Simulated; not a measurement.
## GaAs: B_T against temperature, fitted and tested on a withheld row

System: GaAs, 1 Ga and 1 As in the cell, space group F-43m. Cell as run: a = 4.007, b = 4.007, c = 4.007 Å, angles 60.0, 60.0, 60.0°, 2 atoms. From the study “Quasi-harmonic thermodynamics of GaAs (F-43m)”.

Method: DFT r2SCAN, scalar-relativistic, plane waves, PAW. Settings shared by all rows: cutoff 580 eV, 8×8×8 k-mesh, fixed occupations, search for lower states off, menu sort level, 4×4×4 q-mesh, PAW set soft 2. The program's warnings: phonon interpolation lacks quadrupole term and thermal expansion settings.

Quasi-harmonic; a, b, c are the run's own cell vectors.

The table, with one value held back:

```csv
temperature (K),B_T (GPa)
0,71.60
50,71.56
100,71.31
150,70.94
200,70.52
250,70.08
298.15,69.65
300,69.63
350,69.18
400,68.73
450,68.27
500,?
550,67.35
600,66.89
650,66.43
700,65.96
750,65.50
800,65.04
```

**Question.** Fit the rows given and predict the B_T at temperature = 500 K.

**Law.** Once most modes are excited, both the growth of the volume and the vibrations' own part of the curvature go almost in proportion to T, so B_T is close to a straight line. Only rows from 300 K up are used. In symbols, B_T = c0 + c1 τ, τ = T/100 K, with B_T in GPa.

**Fit.** Least squares on 10 rows: the means are 5.55 for τ and 67.298 for the value; the sums about the means are Sxx = 27.225 and Sxy = -25.034. So c1 = Sxy/Sxx = -0.91952 and c0 = 67.298 − c1 × 5.55 = 72.4013.

```csv
temperature (K),τ,computed,fit,computed − fit
300,3,69.63,69.643,-0.013
350,3.5,69.18,69.183,-0.003
400,4,68.73,68.723,0.007
450,4.5,68.27,68.263,0.007
550,5.5,67.35,67.344,0.006
600,6,66.89,66.884,0.006
650,6.5,66.43,66.424,0.006
700,7,65.96,65.965,-0.005
750,7.5,65.50,65.505,-0.005
800,8,65.04,65.045,-0.005
```

The modulus falls by 0.92 GPa for each 100 K, 1.3 % of its value at 300 K.

**Prediction.** At temperature = 500 K, τ = 5, so the law predicts 67.804 GPa. The computed value is 67.81 GPa, within one unit of its last digit of the prediction. The row lies between fitted rows, so this is an interpolation. The miss is of the size of the rounding of the printed values.

The run (DFPT phonons and thermal expansion, r2SCAN, GaAs, 2 atoms, k-mesh 8×8×8, cutoff 580 eV, q-mesh 4×4×4) took 39 min on 8 threads of Arm Neoverse V2, shared host.

[Logs are printed without paths, hosts, clocks, repeated set-up lines and the standing remarks that a program may print on its own settings, such as how far it seeks lower states.]

[Hosts, paths, dates, database ids (printed as entryN), source tags and the programs' standing remarks are cut or masked in the printed files.]

[A step with changed settings may run another functional than the one named; its input shows which.]

[Pressures of single members of a volume series are the stress at the run's cutoff; with an incomplete basis they can lie off −dE/dV of the same runs, and they are not shown converged.]
